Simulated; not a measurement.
# Charge state −2 of V_Cd in CdS (P6_3mc), part 2 of 2

Aim: the structure, spin and electronic states of V_Cd in CdS (P6_3mc) with charge −2. The model is a cell of 72 host atoms with 1 Cd taken out.

Plane-wave PAW DFT, r2SCAN; relaxation and single points of a defect supercell at fixed charge in a uniform background.

So far: Set-up; Relaxing the atoms, r2SCAN.

## 3. Levels and charges at this geometry

Level of this step: plane-wave PAW DFT, r2SCAN; single point of a charged defect supercell on the structure relaxed with r2SCAN; PAW set soft_1.

The relaxed structure is kept and the sampling changed to a 2×2×2 shifted mesh. This run also reports how far each state near the gap is spread.

The sampling is now a 2×2×2 shifted mesh.

qm2.point/input.yaml

```yaml
crystal:
  checkpoint: "../qm2.relax.run"
  host: checkpoint
total_charge: -2
basis:
  ecutwfc: 500
  xc_grid: 2
hamiltonian:
  xc: r2scan
  pseudopotentials: { kind: paw, paw: { folder: soft_1 } }
kpoints:
  mp_grid: { grid: [2, 2, 2], shift: [0.5, 0.5, 0.5] }
scf:
  occupations: { method: fermi_dirac, width: 0.01 }
  max_iter: 80
output:
  forces: true
  eigenvalues: true
  charged_corrections:
    epsilon: [6.29, 6.29, 6.38]
    static_epsilon: [9.82, 9.82, 10.49]
    defect_position: [0.444444, 0.555556, 0.500053]
  eigenstates: { localisation: true }
  populations: true
  band_densities: [{ bands: [v1, v1] }, { bands: [c1, c1] }]
  write_density: true
  write_potential: true
  volumetric_format: npy
checkpoint:
  read: "../qm2.relax.run"
  write: "../qm2.point.run"
  compress: false
  write_wavefunctions: false
  write_every: 100000
```

Run with:

```sh
dft run input.yaml --threads 6 --pin off --max-ram 37683MiB --backend cuda --events-out ev --progress --plain --runs-dir out
```

Numbers of over 12 decimals in the logs are rounded to 6 here.

The program printed:

```text
[...]
crystal.checkpoint: the structure is that of <dir>, a `relax` run, at its step 5: its result, under r2scan at a charge of -2 e; 71 atoms read, 0 with a starting moment; crystal.structure_sha256 for this input is
[...]
GPU FFT provider: cuFFT
GPU libraries: cuBLAS 13.8.2, cuFFT 12.4.0, cuSOLVER 12.3.4
Crystal: 71 atoms, lattice volume = 1829.072 Å³
Basis set: ecut = 500 eV, 46549 PW (Γ), exchange–correlation on 192×192×200 points (8 copies of the dense FFT grid, shifted against one another)
Bands: 551, of which v1, the nominal top of the filled ones, is band 459 counted from 1 (458 counted from 0)
Symmetry: 1 space group operations
[...]
k-points: 4 of 8 (time reversal used)
[...]
Stability of the state it starts from, as read at its close in the unpolarized treatment: not read negative (Ritz values of 1 − χ₀K, real part plus size of imaginary part, from 0.98 to 1.0, by its mixing steps under no symmetry)
[...]
GPU buffer pool allocated for 921600 grid points (all kernels)
[...]
SCF iter   6: F=-322039.111990 eV  HF=-322039.111990 eV  |F-HF|=8.38e-9  |Δ(HF+E_count)|=   3.97e-8  Δρ=2.02e-6  dr2=8.97e-8  dr2_τ=6.39e-9  ethr=1.09e-11  ⟨swp⟩=12.8  Hψ=18109  notcnv=0
SCF 1 converged in 6 iterations: F = -322039.111990 eV  dr2 = 8.97e-8
[...]
SCF converged after 6 iterations
Free energy (F): -322039.111990 eV
[...]
Internal energy: -322039.111990 eV  (E = F + TS)
E sigma→0 (E₀):  -322039.111990 eV
Fermi energy:    7.308520 eV
[...]
--- Forces (eV/Å), atoms counted from 1 ---
  atom   1  Cd    -0.01687245     0.00848069     0.01207188
  atom   2  Cd     0.01677560    -0.00880867     0.01218784
  [... 6 atoms left out ...]
  atom   9  Cd    -0.01835009     0.00936467     0.01215963
  [... 1 atom left out ...]
  atom  11  S     -0.02085380    -0.04854117    -0.00173548
  [... 1 atom left out ...]
  atom  13  Cd    -0.01603457     0.01238444     0.01541732
  [... 19 atoms left out ...]
  atom  33  Cd    -0.01496211     0.00739704     0.01097185
  [... 1 atom left out ...]
  atom  35  S     -0.01286827     0.00583132    -0.00876592
  [... 1 atom left out ...]
  atom  37  Cd    -0.01951919     0.01111527     0.01751461
  [... 1 atom left out ...]
  atom  39  S      0.01101400    -0.00745489    -0.01272104
  atom  40  Cd    -0.01827842     0.00999437     0.00987606
  [... 1 atom left out ...]
  atom  42  S      0.03175213     0.04464629     0.00012699
  [... 1 atom left out ...]
  atom  44  Cd    -0.01899314     0.00825311     0.01689650
  [... 27 atoms left out ...]
  max |Σ_I F_I| component: 6.82e-3 eV/Å
[...]
F Makov-Payne    = n/a  (the rows are of the electrons' constant alone; dft place-levels tells what screens the charge)
[...]
--- Band table (eV) ---
[...]
[... further k-points left out ...]
--- Löwdin populations: 71 sites ---
  site symbol       q [e]
     0     Cd     18.7121
     1     Cd     18.7092
  [... 6 atoms left out ...]
     8     Cd     18.7200
  [... 1 atom left out ...]
    10      S      7.0473
  [... 1 atom left out ...]
    12     Cd     18.7170
  [... 19 atoms left out ...]
    32     Cd     18.7193
  [... 1 atom left out ...]
    34      S      7.0528
  [... 1 atom left out ...]
    36     Cd     18.7168
  [... 1 atom left out ...]
    38      S      7.0530
    39     Cd     18.7201
  [... 1 atom left out ...]
    41      S      7.0473
  [... 1 atom left out ...]
    43     Cd     18.7170
  [... 27 atoms left out ...]
  spilling = 0.007262 (of n_electrons = 918.000000)
--- Band densities, each state counted as filled ---
  window                                       electrons  max residual (eV)  cut levels
  bands: [v1, v1]                               2.000000             2.6e-9           0
  bands: [c1, c1]                               2.000000             1.2e-4           0
```

Run time: 19 s. Hardware: 1 × NVIDIA H100 80GB HBM3 with 6 threads of AMD EPYC 7R13 (Zen 3), shared host; peak memory 4.3 GiB; 77 s of CPU time.

Under r2SCAN at a 2×2×2 shifted mesh the largest force component on this structure is 0.05 eV/Å.

From eigenstates.tsv, first k-point; energies on the run's zero. The participation number counts the atoms that a state is spread over, of 71; bands count from 0.

```csv
spin,band,energy (eV),occupation,participation,largest share on,share
both,453,5.704,2.00,33.3,S39,0.10
both,454,5.760,2.00,41.7,S42,0.06
both,455,5.805,2.00,37.6,S42,0.06
both,456,5.985,2.00,9.5,S11,0.25
both,457,6.148,2.00,6.4,S39,0.36
both,458,6.220,2.00,7.0,S35,0.32
both,459,8.777,0.00,68.8,Cd49,0.02
both,460,9.316,0.00,57.0,Cd25,0.03
both,461,9.406,0.00,57.0,Cd34,0.04
both,462,9.601,0.00,66.1,Cd49,0.02
both,463,9.880,0.00,58.9,Cd18,0.04
```

Under r2SCAN at the first k-point of a 2×2×2 shifted mesh, the highest filled state is spread over 7 of 71 atoms, and the lowest empty one, 2.56 eV above it, is spread over 69 of 71 atoms.

Löwdin populations of the atoms near the centre, and their excess over far atoms of the same element, which can also hold differences between inequivalent host sites (the log counts sites from 0):

```csv
atom,distance from the centre (Å),electrons,excess
S11,2.37,7.047,-0.083
S42,2.39,7.047,-0.083
S35,2.40,7.053,-0.077
S39,2.42,7.053,-0.077
Cd9,4.02,18.720,0.011
Cd40,4.03,18.720,0.011
Cd13,4.04,18.717,0.008
Cd44,4.04,18.717,0.008
```

Smooth density of the highest filled band in the ac plane at fractional y = 0.556, through the centre, with atoms of Cd and S within 0.45 Å of it.

Ten steps, logarithmic in the rise over the least value, from '0' (0.00 × 1e-2 Å⁻³) to '9' (2.64 × 1e-2 Å⁻³), each cell a mean:
```
00112100001000122100000000111000000
00000000001100000000000000000000000
00000000000000000000000000000000000
00000000000000000000000000000000000
00000000000111100000000000000000000
12210110011233321221110011101211000
24431442001346644553200134414432001
24532553101356735764200135414532001
12212331000134425653100023212220000
00000000000001112210000000000000000
11220442123432100123331124313211001
22478764357765301356764247786422223
42577644579997402579986445776324445
42122344579997402579986443222134555
32002333347775301457754343210123333
10000122212332100123211222100001111
00000000111000000000011100000000000
00013321011122201222111013321000000
23325764100235524653100246643431000
35652664200246625653101256536642101
34552232100134423442100133235542101
12331000000011100110000000023321000
00010000000000000000000000001000000
00122100000000122100000001122000000
```
Columns run along a (12.5 Å), rows up along c (13.5 Å). Atoms in or near the plane, at fractional coordinates: Cd at (0.11, 0.00), S at (0.11, 0.19), Cd at (0.12, 0.50), S at (0.11, 0.69), Cd at (0.44, 0.00), S at (0.45, 0.19), S at (0.45, 0.68), Cd at (0.78, 0.00), S at (0.78, 0.19), Cd at (0.77, 0.50), S at (0.78, 0.69).

Smooth density of the lowest empty band in the ac plane at fractional y = 0.556, through the centre, with atoms of Cd and S within 0.45 Å of it.

Ten steps, logarithmic in the rise over the least value, from '0' (0.01 × 1e-2 Å⁻³) to '9' (1.23 × 1e-2 Å⁻³), each cell a mean:
```
45456454322244465453222344565553222
34566653233334566543233335666542333
34555543223234455432222234555533222
44444443333332222333333333444444444
43221234454421000013444432212245555
32355423455412566412455422555324565
15788752344326899851344226888732454
15876763233236767752233236768841332
13566642233235666643232224666521232
33333333332223455432223333333333333
45543454432222222222223444335554434
45557444333321111112233343664554333
34345333234332101122333233453443222
22344431234332111122333213444322232
22344321123322111122222112344322222
33333333333332211223333323333334444
54322234455432111234455433222345565
42345323455532344323555433454235666
24777752455435777742454336778733554
16887763244236867752343237778841343
14677642233224777641233225777621333
33333333333332333223333333333333444
55543565443445433554434455435665444
56478455432355476454323455686565334
```
Columns run along a (12.5 Å), rows up along c (13.5 Å). Atoms in or near the plane, at fractional coordinates: Cd at (0.11, 0.00), S at (0.11, 0.19), Cd at (0.12, 0.50), S at (0.11, 0.69), Cd at (0.44, 0.00), S at (0.45, 0.19), S at (0.45, 0.68), Cd at (0.78, 0.00), S at (0.78, 0.19), Cd at (0.77, 0.50), S at (0.78, 0.69).

Valence density in the ac plane at fractional y = 0.556, through the centre, with atoms of Cd and S within 0.45 Å of it. It is the smooth field of the valence electrons, not physical close to the nuclei.

Values in e/Å³, 13 rows by 16 columns, each cell a mean:
```
 0  5  4  0  0  0  3  6  1  0  0  1  7  2  0  0
 0  0  0  0  0  0  0  0  0  0  0  0  0  0  0  0
 0  0  0  0  0  0  0  0  0  0  0  0  0  0  0  0
 0  1  1  0  0  0  1  1  0  0  0  1  1  1  0  0
 0  1  1  0  0  0  1  1  0  0  0  1  1  1  0  0
 0  1  1  0  0  0  0  0  0  0  0  1  2  0  0  0
 0 10 11  0  0  0  0  0  0  0  0  3 15  2  0  0
 0  1  1  0  0  0  0  0  0  0  0  0  1  0  0  0
 0  0  0  0  0  0  0  0  0  0  0  0  0  0  0  0
 0  0  0  0  0  0  0  0  0  0  0  0  1  0  0  0
 0  1  1  0  0  0  1  1  1  0  0  1  1  1  0  0
 0  1  0  0  0  0  0  1  0  0  0  0  1  0  0  0
 0  8  6  0  0  0  5 10  1  0  0  2 11  2  0  0
```
Columns run along a (12.5 Å), rows up along c (13.5 Å). Atoms in or near the plane, at fractional coordinates: Cd at (0.11, 0.00), S at (0.11, 0.19), Cd at (0.12, 0.50), S at (0.11, 0.69), Cd at (0.44, 0.00), S at (0.45, 0.19), S at (0.45, 0.68), Cd at (0.78, 0.00), S at (0.78, 0.19), Cd at (0.77, 0.50), S at (0.78, 0.69).

From the caveats of place-levels on the r2SCAN run of this state at a 2×2×2 shifted mesh, each cut to its opening words:

- charge −2: it parts from the run at its places by a charge that spreads by about 2.9 Å along one vector (1.9 Å or more is wide), by its potential at epsilon [6.29, 6.29, [...]

## 4. Outcome

```
charge                                                                 : −2
total moment                                                           : none, the run has no spin polarisation
energy gained in the first finished relaxation of this state as set up : 1.09 eV, from the randomly displaced start
largest displacement from the ideal sites                              : 0.17 Å
atoms nearest to the centre                                            : S 2.37, S 2.39, S 2.40, S 2.42, Cd 4.02, Cd 4.03, Cd 4.04, Cd 4.04, Cd 4.04, Cd 4.05, Cd 4.05, Cd 4.06, Cd 4.06, Cd 4.06 Å
highest filled state at the first k-point                              : spread over 7 of 71 atoms
lowest empty state at the first k-point                                : 2.56 eV above it, spread over 69 of 71 atoms
```

At charge −2 the cell relaxes by 1.09 eV from its start (a figure that depends in part on that start) in its first finished relaxation; after the last one (r2SCAN) atoms stand up to 0.17 Å from the ideal sites; at the first k-point the highest filled state is spread over 7 of 71 atoms and the lowest empty one lies 2.56 eV above it. place-levels (r2SCAN) holds charge −2 at 0 μB, and puts (−1/−2) at 0.59 eV above the valence top, with a gap of 1.63 eV. The energy fell by 1.089 eV from the randomly displaced start; against the sites as typed, S42 ends farthest off, by 0.17 Å, once the mean shift is taken out. Against a neutral run at the same places, place-levels reads the difference in charge as wide (2.91 Å where it is widest against the cell, wide from 1.87 Å); the carrier so read can be that of either run. What this leaves open: r2SCAN makes the gap too small and tends to spread out bound carriers; spin–orbit coupling, which can matter with heavy atoms, is left out.

[Logs are printed without paths, hosts, clocks, repeated set-up lines and the standing remarks that a program may print on its own settings, such as how far it seeks lower states.]

[Hosts, paths, dates, database ids (printed as entryN), source tags and the programs' standing remarks are cut or masked in the printed files.]

[A defect's name tells the site on which it was built; relaxed atoms can leave that site.]

[For some hosts the program warned that the k-mesh of the response run may be too coarse for force constants and the static dielectric constant; such warnings are not shown here.]
